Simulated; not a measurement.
# MgF2 (P4_2/mnm): As_F, q = −2

Aim: the structure, spin and electronic states of As_F in MgF2 (P4_2/mnm) with charge −2. The model is a cell of 72 host atoms with 1 F taken out and 1 As put in.

Calculated with an electronic-structure code; plane-wave PAW DFT, PBEsol; relaxation and single points of a defect supercell at fixed charge in a uniform background.

**1. The starting structure**

The cell holds 72 atoms: 24 Mg, 47 F and 1 As. Its edges and angles: a = 9.279 Å, b = 9.279 Å, c = 9.191 Å, α = 90.0°, β = 90.0°, γ = 90.0°. It derives from MgF2 (space group P4_2/mnm). Nearest the centre at fractional (0.402, 0.598, 0.500): As28 at 0.00 Å, Mg25 at 1.99 Å, Mg62 at 2.00 Å, Mg68 at 2.00 Å, F48 at 2.58 Å, F35 at 2.82 Å, F9 at 2.82 Å, F29 at 2.82 Å. The cell carries charge −2.

The host's dielectric constants go in as inputs: (2.03, 2.03, 2.06) for the electrons alone, (5.73, 5.73, 4.84) with the ions, from a response run on this crystal (DFPT, PBEsol) at that run's own cell.

The cell's shortest repeat is 9.2 Å.

**2. Geometry, PBEsol**

Each atom starts 0.05 Å or so off its site in a random direction: a symmetric start keeps its symmetry, and would miss off-centre moves and Jahn–Teller distortions. Forces are taken at one point at (¼, ¼, ¼). The cell holds 2 electrons more than the neutral one, with a uniform background that keeps it neutral on the whole.

qm2.relax/input.yaml reads:

```yaml
crystal:
  lattice:
    - [9.27873723, 0.0, 0.0]
    - [0.0, 9.27873723, 0.0]
    - [0.0, 0.0, 9.19092355]
  atoms:
    - { symbol: Mg, position: [0.25, 0.25, 0.16666667] }
    - { symbol: Mg, position: [0.0, 0.0, 0.0] }
    - { symbol: F, position: [0.34826869, 0.34826869, 0.0] }
    - { symbol: F, position: [0.40173131, 0.09826869, 0.16666667] }
    - { symbol: F, position: [0.15173131, 0.15173131, 0.0] }
    - { symbol: F, position: [0.09826869, 0.40173131, 0.16666667] }
    - { symbol: Mg, position: [0.25, 0.25, 0.5] }
    - { symbol: Mg, position: [0.0, 0.0, 0.33333333] }
    - { symbol: F, position: [0.34826869, 0.34826869, 0.33333333] }
    - { symbol: F, position: [0.40173131, 0.09826869, 0.5] }
    - { symbol: F, position: [0.15173131, 0.15173131, 0.33333333] }
    - { symbol: F, position: [0.09826869, 0.40173131, 0.5] }
    - { symbol: Mg, position: [0.25, 0.25, 0.83333333] }
    - { symbol: Mg, position: [0.0, 0.0, 0.66666667] }
    - { symbol: F, position: [0.34826869, 0.34826869, 0.66666667] }
    - { symbol: F, position: [0.40173131, 0.09826869, 0.83333333] }
    - { symbol: F, position: [0.15173131, 0.15173131, 0.66666667] }
    - { symbol: F, position: [0.09826869, 0.40173131, 0.83333333] }
    - { symbol: Mg, position: [0.25, 0.75, 0.16666667] }
    - { symbol: Mg, position: [0.0, 0.5, 0.0] }
    - { symbol: F, position: [0.34826869, 0.84826869, 0.0] }
    - { symbol: F, position: [0.40173131, 0.59826869, 0.16666667] }
    - { symbol: F, position: [0.15173131, 0.65173131, 0.0] }
    - { symbol: F, position: [0.09826869, 0.90173131, 0.16666667] }
    - { symbol: Mg, position: [0.25, 0.75, 0.5] }
    - { symbol: Mg, position: [0.0, 0.5, 0.33333333] }
    - { symbol: F, position: [0.34826869, 0.84826869, 0.33333333] }
    - { symbol: As, position: [0.40173131, 0.59826869, 0.5] }
    - { symbol: F, position: [0.15173131, 0.65173131, 0.33333333] }
    - { symbol: F, position: [0.09826869, 0.90173131, 0.5] }
    - { symbol: Mg, position: [0.25, 0.75, 0.83333333] }
    - { symbol: Mg, position: [0.0, 0.5, 0.66666667] }
    - { symbol: F, position: [0.34826869, 0.84826869, 0.66666667] }
    - { symbol: F, position: [0.40173131, 0.59826869, 0.83333333] }
    - { symbol: F, position: [0.15173131, 0.65173131, 0.66666667] }
    - { symbol: F, position: [0.09826869, 0.90173131, 0.83333333] }
    - { symbol: Mg, position: [0.75, 0.25, 0.16666667] }
    - { symbol: Mg, position: [0.5, 0.0, 0.0] }
    - { symbol: F, position: [0.84826869, 0.34826869, 0.0] }
    - { symbol: F, position: [0.90173131, 0.09826869, 0.16666667] }
    - { symbol: F, position: [0.65173131, 0.15173131, 0.0] }
    - { symbol: F, position: [0.59826869, 0.40173131, 0.16666667] }
    - { symbol: Mg, position: [0.75, 0.25, 0.5] }
    - { symbol: Mg, position: [0.5, 0.0, 0.33333333] }
    - { symbol: F, position: [0.84826869, 0.34826869, 0.33333333] }
    - { symbol: F, position: [0.90173131, 0.09826869, 0.5] }
    - { symbol: F, position: [0.65173131, 0.15173131, 0.33333333] }
    - { symbol: F, position: [0.59826869, 0.40173131, 0.5] }
    - { symbol: Mg, position: [0.75, 0.25, 0.83333333] }
    - { symbol: Mg, position: [0.5, 0.0, 0.66666667] }
    - { symbol: F, position: [0.84826869, 0.34826869, 0.66666667] }
    - { symbol: F, position: [0.90173131, 0.09826869, 0.83333333] }
    - { symbol: F, position: [0.65173131, 0.15173131, 0.66666667] }
    - { symbol: F, position: [0.59826869, 0.40173131, 0.83333333] }
    - { symbol: Mg, position: [0.75, 0.75, 0.16666667] }
    - { symbol: Mg, position: [0.5, 0.5, 0.0] }
    - { symbol: F, position: [0.84826869, 0.84826869, 0.0] }
    - { symbol: F, position: [0.90173131, 0.59826869, 0.16666667] }
    - { symbol: F, position: [0.65173131, 0.65173131, 0.0] }
    - { symbol: F, position: [0.59826869, 0.90173131, 0.16666667] }
    - { symbol: Mg, position: [0.75, 0.75, 0.5] }
    - { symbol: Mg, position: [0.5, 0.5, 0.33333333] }
    - { symbol: F, position: [0.84826869, 0.84826869, 0.33333333] }
    - { symbol: F, position: [0.90173131, 0.59826869, 0.5] }
    - { symbol: F, position: [0.65173131, 0.65173131, 0.33333333] }
    - { symbol: F, position: [0.59826869, 0.90173131, 0.5] }
    - { symbol: Mg, position: [0.75, 0.75, 0.83333333] }
    - { symbol: Mg, position: [0.5, 0.5, 0.66666667] }
    - { symbol: F, position: [0.84826869, 0.84826869, 0.66666667] }
    - { symbol: F, position: [0.90173131, 0.59826869, 0.83333333] }
    - { symbol: F, position: [0.65173131, 0.65173131, 0.66666667] }
    - { symbol: F, position: [0.59826869, 0.90173131, 0.83333333] }
  host:
    repeats: [2, 2, 3]
    atoms:
      - { symbol: Mg, position: [0.5, 0.5, 0.5] }
      - { symbol: Mg, position: [0.0, 0.0, 0.0] }
      - { symbol: F, position: [0.69653738, 0.69653738, 0.0] }
      - { symbol: F, position: [0.80346262, 0.19653738, 0.5] }
      - { symbol: F, position: [0.30346262, 0.30346262, 0.0] }
      - { symbol: F, position: [0.19653738, 0.80346262, 0.5] }
total_charge: -2
basis:
  ecutwfc: 420
  xc_grid: 2
hamiltonian:
  xc: pbesol
  pseudopotentials: { kind: paw, paw: { folder: soft_1 }, xc_functional: pbe }
kpoints:
  mp_grid: { grid: [1, 1, 1], shift: [0.25, 0.25, 0.25] }
scf:
  occupations: { method: fixed }
  max_iter: 80
output:
  forces: true
  charged_corrections:
    epsilon: [2.03, 2.03, 2.06]
    static_epsilon: [5.73, 5.73, 4.84]
    defect_position: [0.401731, 0.598269, 0.5]
relax:
  f_tol: 0.02
  max_steps: 80
  random_displacement: { amplitude: 0.05, seed: 1494 }
checkpoint:
  write: "../qm2.relax.run"
  compress: false
  write_wavefunctions: true
  write_every: 100000
```

Launch:

```console
> dft run input.yaml --threads 4 --pin off --max-ram 15073MiB --backend cpu --events-out ev --progress --plain --runs-dir out
```

Numbers of over 12 decimals in the logs are rounded to 6 here.

Log:

```text
[... repeated set-up lines and file paths are left out, and long positions are rounded to six places ...]
Engine: dft, aarch64-unknown-linux-gnu
Pseudopotentials: kind: paw
Pseudopotential: Mg, paw, valence charge 10, recommended cutoff 420 eV (normal), soft_1/Mg.paw
Pseudopotential: F, paw, valence charge 7, recommended cutoff 420 eV (normal), soft_1/F.paw
Pseudopotential: As, paw, valence charge 15, recommended cutoff 420 eV (normal), soft_1/As.paw
Functional definition: PBEsol
  exchange = pbesol_x
  correlation = pbesol_c
Crystal: 72 atoms, lattice volume = 791.292 Å³
Basis set: ecut = 420 eV, 15483 PW (Γ), exchange–correlation on 128×128×128 points (8 copies of the dense FFT grid, shifted against one another)
Bands: 365, of which v1, the nominal top of the filled ones, is band 293 counted from 1 (292 counted from 0)
Symmetry: 1 space group operations
k-points: 1
Non-local potential: Mg, projectors of the file, l = 0: 3, l = 1: 2, l = 2: 1
Non-local potential: F, projectors of the file, l = 0: 2, l = 1: 2, l = 2: 1
Non-local potential: As, projectors of the file, l = 0: 2, l = 1: 2, l = 2: 3, l = 3: 1
PAW form: soft (Blöchl's): semilocal exchange-correlation on the pseudo side does not see the compensation charge
PAW frozen core: Mg, regenerated for the run's functional, and the local potential with it (the file was generated under x = pbe(κ = 0.804, μ = 0.219515), c = pbe(β = 0.066725))
PAW frozen core: F, regenerated for the run's functional, and the local potential with it (the file was generated under x = pbe(κ = 0.804, μ = 0.219515), c = pbe(β = 0.066725))
PAW frozen core: As, regenerated for the run's functional, and the local potential with it (the file was generated under x = pbe(κ = 0.804, μ = 0.219515), c = pbe(β = 0.066725))
PAW one-centre angular grid: Mg, 110 points (default); XC on 64 Gauss nodes
PAW one-centre angular grid: F, 110 points (default); XC on 64 Gauss nodes
PAW one-centre angular grid: As, 590 points (default); XC on 64 Gauss nodes
Initial density: superposition of atomic densities (chi_scale 0.1, normalization cell, long waves 4 % of neutral atoms scaled as one to the charged cell's electrons (reshape's long-wave potential 1.04 eV rms, cloud 1.98 Å wide))
Initial wavefunctions: pseudopotential atomic-orbital guess
Functional: x = pbesol(κ = 0.804, μ = 0.123457), c = pbesol(β = 0.046)
SCF iter   1: F=—  HF=-88471.398161 eV  |F-HF|=—  |Δ(HF+E_count)|=         —  Δρ=1.32e-1  dr2=1.58e2  ethr=3.10e-3  ⟨swp⟩=7.0  Hψ=1238  notcnv=0  defer=68
preconditioner: auto → Resta (q_TF=auto, 2.595 Å⁻¹)  ε∞=3.1  [insulator: Δε(μ)=4.111 eV  Ē_g=17.798 eV  n_scr=250 (ndim 8)  ℏωp=25.9 eV  f_vac=0.005  ε∞_Penn≈3.1]
SCF iter   2: F=—  HF=-88424.271874 eV  |F-HF|=—  |Δ(HF+E_count)|=    4.71e1  Δρ=5.05e-2  dr2=3.33e1  ethr=3.10e-3  ⟨swp⟩=3.0  Hψ=695  notcnv=0  defer=68
SCF iter   3: F=—  HF=-88414.473244 eV  |F-HF|=—  |Δ(HF+E_count)|=    9.80e0  Δρ=2.10e-2  dr2=5.95e0  ethr=3.10e-3  ⟨swp⟩=2.0  Hψ=601  notcnv=0  defer=68
SCF iter   4: F=—  HF=-88413.677975 eV  |F-HF|=—  |Δ(HF+E_count)|=   7.95e-1  Δρ=1.56e-2  dr2=8.19e0  ethr=1.02e-3  ⟨swp⟩=2.0  Hψ=595  notcnv=0  defer=68
SCF iter   5: F=—  HF=-88413.130467 eV  |F-HF|=—  |Δ(HF+E_count)|=   5.48e-1  Δρ=6.24e-3  dr2=8.41e-1  ethr=1.02e-3  ⟨swp⟩=2.0  Hψ=397  notcnv=0  defer=69
SCF iter   6: F=—  HF=-88413.077812 eV  |F-HF|=—  |Δ(HF+E_count)|=   5.27e-2  Δρ=4.15e-3  dr2=5.58e-1  ethr=1.44e-4  ⟨swp⟩=2.0  Hψ=590  notcnv=0  defer=70
SCF iter   7: F=—  HF=-88413.034762 eV  |F-HF|=—  |Δ(HF+E_count)|=   4.30e-2  Δρ=3.01e-3  dr2=3.80e-1  ethr=9.53e-5  ⟨swp⟩=2.0  Hψ=496  notcnv=0  defer=70
SCF iter   8: F=—  HF=-88412.985473 eV  |F-HF|=—  |Δ(HF+E_count)|=   4.93e-2  Δρ=1.48e-3  dr2=9.92e-2  ethr=6.49e-5  ⟨swp⟩=3.0  Hψ=304  notcnv=0  defer=70
SCF iter   9: F=—  HF=-88412.972588 eV  |F-HF|=—  |Δ(HF+E_count)|=   1.29e-2  Δρ=4.96e-4  dr2=1.23e-2  ethr=1.69e-5  ⟨swp⟩=2.0  Hψ=393  notcnv=0  defer=70
SCF iter  10: F=—  HF=-88412.971462 eV  |F-HF|=—  |Δ(HF+E_count)|=   1.13e-3  Δρ=3.45e-4  dr2=3.86e-3  ethr=2.09e-6  ⟨swp⟩=3.0  Hψ=498  notcnv=0  defer=70
SCF iter  11: F=—  HF=-88412.972836 eV  |F-HF|=—  |Δ(HF+E_count)|=   1.37e-3  Δρ=8.59e-5  dr2=2.82e-4  ethr=6.58e-7  ⟨swp⟩=2.0  Hψ=493  notcnv=0  defer=70
SCF iter  12: F=-88412.972802 eV  HF=-88412.972803 eV  |F-HF|=1.06e-6  |Δ(HF+E_count)|=   3.35e-5  Δρ=1.41e-5  dr2=1.72e-6  ethr=1.71e-9  ⟨swp⟩=3.0  Hψ=1161  notcnv=0
SCF 1 converged in 12 iterations: F = -88412.972802 eV  dr2 = 1.72e-6
  greatest PAW one-centre occupation: 1.001 electrons in one spin orbital (limit 2), on the Mg atom at site 61 (counted from 0), in its partial waves of l = 1
relax step   1: F+E_penalty+E_count = -88412.97280158 eV  Δ(F+E_penalty+E_count) = +0.000e0 eV  max|allowed force component| = 6.396e0 eV/Å  Δτ_max = 0.0000 Å  (12 SCF iters, dr2 threshold 1.00e-5 eV, accepted)
[... the SCF cycles and remarks between the steps are left out from here to the last step ...]
relax step   2: F+E_penalty+E_count = -88417.29408456 eV  Δ(F+E_penalty+E_count) = -4.321e0 eV  max|allowed force component| = 2.327e0 eV/Å  Δτ_max = 0.1948 Å  (7 SCF iters, dr2 threshold 1.00e-4 eV, accepted)
relax step   3: F+E_penalty+E_count = -88419.83683474 eV  Δ(F+E_penalty+E_count) = -2.543e0 eV  max|allowed force component| = 7.869e-1 eV/Å  Δτ_max = 0.1971 Å  (6 SCF iters, dr2 threshold 1.00e-4 eV, accepted)
relax step   4: F+E_penalty+E_count = -88420.51859608 eV  Δ(F+E_penalty+E_count) = -6.818e-1 eV  max|allowed force component| = 5.114e-1 eV/Å  Δτ_max = 0.2000 Å  (6 SCF iters, dr2 threshold 7.08e-5 eV, accepted)
relax step   5: F+E_penalty+E_count = -88420.76623217 eV  Δ(F+E_penalty+E_count) = -2.476e-1 eV  max|allowed force component| = 3.584e-1 eV/Å  Δτ_max = 0.1958 Å  (6 SCF iters, dr2 threshold 2.99e-5 eV, accepted)
relax step   6: F+E_penalty+E_count = -88420.94914906 eV  Δ(F+E_penalty+E_count) = -1.829e-1 eV  max|allowed force component| = 4.118e-1 eV/Å  Δτ_max = 0.1956 Å  (5 SCF iters, dr2 threshold 5.42e-5 eV, accepted)
relax step   7: F+E_penalty+E_count = -88421.18981307 eV  Δ(F+E_penalty+E_count) = -2.407e-1 eV  max|allowed force component| = 3.711e-1 eV/Å  Δτ_max = 0.2000 Å  (6 SCF iters, dr2 threshold 8.33e-5 eV, accepted)
relax step   8: F+E_penalty+E_count = -88421.40069595 eV  Δ(F+E_penalty+E_count) = -2.109e-1 eV  max|allowed force component| = 1.628e-1 eV/Å  Δτ_max = 0.2000 Å  (6 SCF iters, dr2 threshold 1.00e-4 eV, accepted)
relax step   9: F+E_penalty+E_count = -88421.47854057 eV  Δ(F+E_penalty+E_count) = -7.784e-2 eV  max|allowed force component| = 1.299e-1 eV/Å  Δτ_max = 0.1766 Å  (8 SCF iters, dr2 threshold 5.10e-6 eV, accepted)
relax step  10: F+E_penalty+E_count = -88421.48098933 eV  Δ(F+E_penalty+E_count) = -2.449e-3 eV  max|allowed force component| = 7.354e-2 eV/Å  Δτ_max = 0.0402 Å  (6 SCF iters, dr2 threshold 3.25e-6 eV, accepted)
relax step  11: F+E_penalty+E_count = -88421.48576283 eV  Δ(F+E_penalty+E_count) = -4.773e-3 eV  max|allowed force component| = 1.038e-2 eV/Å  Δτ_max = 0.0092 Å  (5 SCF iters, dr2 threshold 1.73e-6 eV, accepted)
iter 1 solved again at ethr=7.10e-11 eV; its pass at ethr=3.10e-3 eV (dr2=4.16e-7 eV) is discarded
SCF iter   1: F=—  HF=-88421.486026 eV  |F-HF|=—  |Δ(HF+E_count)|=         —  Δρ=7.80e-6  dr2=4.17e-7  ethr=7.10e-11  ⟨swp⟩=1.0  Hψ=893  notcnv=0  defer=68
SCF iter   2: F=—  HF=-88421.485763 eV  |F-HF|=—  |Δ(HF+E_count)|=   2.63e-4  Δρ=4.31e-6  dr2=1.46e-7  ethr=7.10e-11  ⟨swp⟩=2.0  Hψ=590  notcnv=0  defer=68
SCF iter   3: F=-88421.485763 eV  HF=-88421.485763 eV  |F-HF|=1.98e-8  |Δ(HF+E_count)|=   3.92e-8  Δρ=2.55e-6  dr2=3.79e-8  ethr=1.71e-11  ⟨swp⟩=4.0  Hψ=1152  notcnv=0
SCF 12 converged in 3 iterations: F = -88421.485763 eV  dr2 = 3.79e-8
relax step  12: F+E_penalty+E_count = -88421.48576293 eV  Δ(F+E_penalty+E_count) = -1.077e-7 eV  max|allowed force component| = 1.042e-2 eV/Å  Δτ_max = 0.0000 Å  (3 SCF iters, accepted)
NSCF: frozen V_eff on 1 k-points
the band table was solved once a step of the walk had ended and its energy, with any forces and stress, was formed, with the checks that follow a solve (1525 applications of the Hamiltonian). They found nothing against the state; [...]
SCF converged after 3 iterations
Free energy (F): -88421.485763 eV
Harris-Foulkes:  -88421.485763 eV  (|F-HF|=1.98e-8)
Internal energy: -88421.485763 eV  (E = F + TS)
E sigma→0 (E₀):  -88421.485763 eV
Fermi energy:    7.171373 eV
--- Per-component energies (eV) ---
  E_band       = -9954.459051
  E_kinetic    = 11180.843463
  E_local      = -67014.981301  (includes V_loc(G=0)·N_el)
  E_nonlocal   = 8414.558354
  E_hartree    = 23791.651340
  E_xc         = -4322.510281
  E_vxc        = -5567.307713  (∫ρ·V_xc dr)
  E_paw        = -18248.155524  (= ΣΔE_a)
  E_vpaw       = -4550.902303  (= ΣTr[D̂ρ^β])
  E_aug_tail   = 0.029257  (compensation charges beyond the density's cutoff)
  E_ewald      = -42227.295003
  E_core_change = 4.373931  (= ΣΔE_core)
  E_smearing   = -0.000000  (= −TS)
  E_closure    = 0.000000  (closes the sum)
  E_deformation_potential = -26.260922  (in the stress; not in F)
  Σ components = -88421.485763   (vs F -88421.485763, Δ=0.00e0)
--- Forces (eV/Å), atoms counted from 1 ---
  atom   1  Mg     0.00026686    -0.00038036    -0.00036284
  atom   2  Mg     0.00240978     0.00286317     0.00019234
  [... 12 atoms left out ...]
  atom  15  F      0.00113439     0.00181377    -0.00165462
  [... 9 atoms left out ...]
  atom  25  Mg     0.00883741    -0.00321205     0.00057446
  [... 2 atoms left out ...]
  atom  28  As    -0.01042224    -0.00530953     0.00138541
  atom  29  F      0.00061999    -0.00080868     0.00061179
  [... 3 atoms left out ...]
  atom  33  F     -0.00050766    -0.00249237    -0.00140260
  [... 1 atom left out ...]
  atom  35  F      0.00159365    -0.00097066    -0.00043926
  [... 12 atoms left out ...]
  atom  48  F     -0.00003507    -0.00057678     0.00041759
  [... 13 atoms left out ...]
  atom  62  Mg    -0.00180188     0.00376288     0.00224868
  [... 5 atoms left out ...]
  atom  68  Mg    -0.00185012     0.00340603    -0.00220534
  [... 2 atoms left out ...]
  atom  71  F     -0.00292714     0.00180192    -0.00155004
  [... 1 atom left out ...]
  max |Σ_I F_I| component: 9.89e-5 eV/Å
--- Charged-cell corrections in eV (Makov–Payne, q = -2.000 e, ε = [5.730, 5.730, 4.840]) ---
  F (periodic)     = -88421.485763  (uncorrected; the corrections below are reported, never added to it)
  E_corr1          = +1.627891  (monopole, q²α_M/2ε̄L, of the cell on which ε is isotropic)
  F Makov-Payne    = -88419.857872  (F + E_corr1; no measured alignment; for a localised charge, not one spread in a band: unchecked)
  no potential alignment in this run, which stands beside a crystal: run the host's input off dft write-host-input, and read the two finished runs by dft place-levels (neither reads a slab, a wire or a sheet, whose cell leaves a vacuum)
--- Band table (eV) ---
  k-point 0: bands = ["-68.3258", "-68.3247", "-68.2608", "-68.2529", [... 357 left out ...] "18.0138", "18.0542", "18.1173", "18.1699"]
--- Relaxed structure (12 steps of the walk, 12 accepted, 0 SCFs on fresh bases) ---
  F+E_penalty+E_count = -88421.48576293 eV   max|allowed force component| = 1.042e-2 eV/Å
  atoms:
    - { symbol: Mg, position: [0.253373, 0.245439, 0.168166] }
    - { symbol: Mg, position: [-0.007255, 0.001280, -0.000134] }
    [... 12 atoms left out ...]
    - { symbol: F, position: [0.346768, 0.350306, 0.667321] }
    [... 9 atoms left out ...]
    - { symbol: Mg, position: [0.223322, 0.765242, 0.499903] }
    [... 2 atoms left out ...]
    - { symbol: As, position: [0.471224, 0.706028, 0.499716] }
    - { symbol: F, position: [0.143422, 0.652862, 0.330602] }
    [... 3 atoms left out ...]
    - { symbol: F, position: [0.298959, 0.894999, 0.688973] }
    [... 1 atom left out ...]
    - { symbol: F, position: [0.143380, 0.652896, 0.669179] }
    [... 12 atoms left out ...]
    - { symbol: F, position: [0.591755, 0.380962, 0.499862] }
    [... 13 atoms left out ...]
    - { symbol: Mg, position: [0.511421, 0.499752, 0.330635] }
    [... 5 atoms left out ...]
    - { symbol: Mg, position: [0.511292, 0.499858, 0.669025] }
    [... 2 atoms left out ...]
    - { symbol: F, position: [0.701675, 0.604515, 0.691954] }
    [... 1 atom left out ...]
```

The job ended after 2.9 min (4 threads of Arm Neoverse V1, shared host; peak memory 1.8 GiB; 11 min of CPU time).

Relaxation path:

```
step  energy less that of the first step (eV)  largest force component (eV/Å)
   1                                   0.0000                          6.3957
   2                                  -4.3213                          2.3266
   3                                  -6.8640                          0.7869
   4                                  -7.5458                          0.5114
   5                                  -7.7934                          0.3584
   6                                  -7.9763                          0.4118
   7                                  -8.2170                          0.3711
   8                                  -8.4279                          0.1628
   9                                  -8.5057                          0.1299
  10                                  -8.5082                          0.0735
  11                                  -8.5130                          0.0104
  12                                  -8.5130                          0.0104
```

The atoms that moved most (Å, from the sites as typed, ahead of the random displacement, the mean shift of all atoms taken out):

```
atom      dx      dy      dz  length
As28   0.650   0.998  -0.001   1.191
 F66   0.443   0.534   0.001   0.694
 F65   0.470  -0.441  -0.234   0.686
 F71   0.469  -0.440   0.234   0.684
 F27  -0.454   0.433  -0.206   0.660
 F33  -0.452   0.432   0.206   0.659
Mg25  -0.242   0.140   0.000   0.280
Mg43  -0.126  -0.191   0.000   0.229
```

The largest force component ends at 0.0104 eV/Å, within the tolerance of 0.02 eV/Å. The energy fell by 8.51 eV, counted from the randomly displaced start.

Neighbours of As28 at the end:

```
atom  distance (Å)
Mg25         2.365
Mg62         2.493
Mg68         2.494
Mg61         2.530
 F66         2.854
 F71         2.929
 F65         2.930
 F27         2.941
 F33         2.942
Mg44         2.958
Mg50         2.962
```

[end of part 1 of 2]

[Logs are printed without paths, hosts, clocks, repeated set-up lines and the standing remarks that a program may print on its own settings, such as how far it seeks lower states.]

[Hosts, paths, dates, database ids (printed as entryN), source tags and the programs' standing remarks are cut or masked in the printed files.]

[A defect's name tells the site on which it was built; relaxed atoms can leave that site.]

[For some hosts the program warned that the k-mesh of the response run may be too coarse for force constants and the static dielectric constant; such warnings are not shown here.]
